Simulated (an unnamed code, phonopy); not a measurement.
## RbBr: pressure against volume, fitted and tested on a withheld row

The database entry behind the starting cell differs from later determinations by our own check (about 0.5 % short), so it need not match the best structure at ambient conditions.

System: RbBr, 1 Rb and 1 Br in the cell, space group Fm-3m. From the study “RbBr (Fm-3m): phonons against volume”.

Method: DFT LDA, scalar-relativistic, plane waves, PAW (unnamed code). Settings shared by all rows: cutoff 420 eV.

Results; the value marked ? is withheld:

| volume (Å³/atom) | pressure (GPa) |
| --- | --- |
| 35.954 | 0.599 |
| 36.51 | 0.282 |
| 37.066 | -0.006 |
| 37.622 | ? |
| 38.178 | -0.510 |
| 38.92 | -0.797 |

Choose a law, fit it, and give the withheld pressure (volume = 37.622 Å³/atom).

**Law.** The bulk modulus is B = −dP/d ln V, and it changes with volume, so the pressure is fitted as a parabola in u = ln(V/37.622). In symbols, P = c0 + c1 u + c2 u², with pressure in GPa.

**Fit.** Least squares on 5 rows gives c0 = -0.2704, c1 = -17.0705 and c2 = 45.9953.

```csv
volume (Å³/atom),u,computed,fit,computed − fit
35.954,-0.045349,0.599,0.5983,0.0007
36.51,-0.030003,0.282,0.2832,-0.0012
37.066,-0.014889,-0.006,-0.0060,0.0000
38.178,0.01467,-0.510,-0.5109,0.0009
38.92,0.033919,-0.797,-0.7965,-0.0005
```

At V = 37.622, where u = 0, the slope gives B = −dP/d ln V = 17.1 GPa. The fit crosses zero pressure at u = -0.0152, V = 37.05 Å³/atom.

**Prediction.** At volume = 37.622 Å³/atom, u = 0, so the law predicts -0.2704 GPa. The computed value is -0.270 GPa, within one unit of its last digit of the prediction. The row lies between fitted rows, so this is an interpolation. The miss is of the size of the rounding of the printed values.

Measured cost of this study's runs, whether or not they are used above (unnamed code, LDA, RbBr, 2 atoms, cutoff 420 eV), all on 4 threads of AMD EPYC 9R14 (Zen 4), shared host:

| run | k-mesh | q-mesh | runs | wall time |
| --- | --- | --- | --- | --- |
| SCF | 4×4×4 | – | 1 | 1.4 s |
| cell relaxation | 6×6×6 | – | 1 | 1.4 s |
| cell relaxation | 8×8×8 | – | 1 | 1.1 s |
| DFPT phonons | 8×8×8 | 4×4×4 | 6 | 51 to 68 s each |
| SCF | 8×8×8 | – | 5 | 0.41 to 0.64 s each |

[Logs are printed without paths, hosts, clocks, repeated set-up lines and the standing remarks that a program may print on its own settings, such as how far it seeks lower states.]

[Hosts, paths, dates, database ids (printed as entryN), source tags and the programs' standing remarks are cut or masked in the printed files.]

[A step with changed settings may run another functional than the one named; its input shows which.]
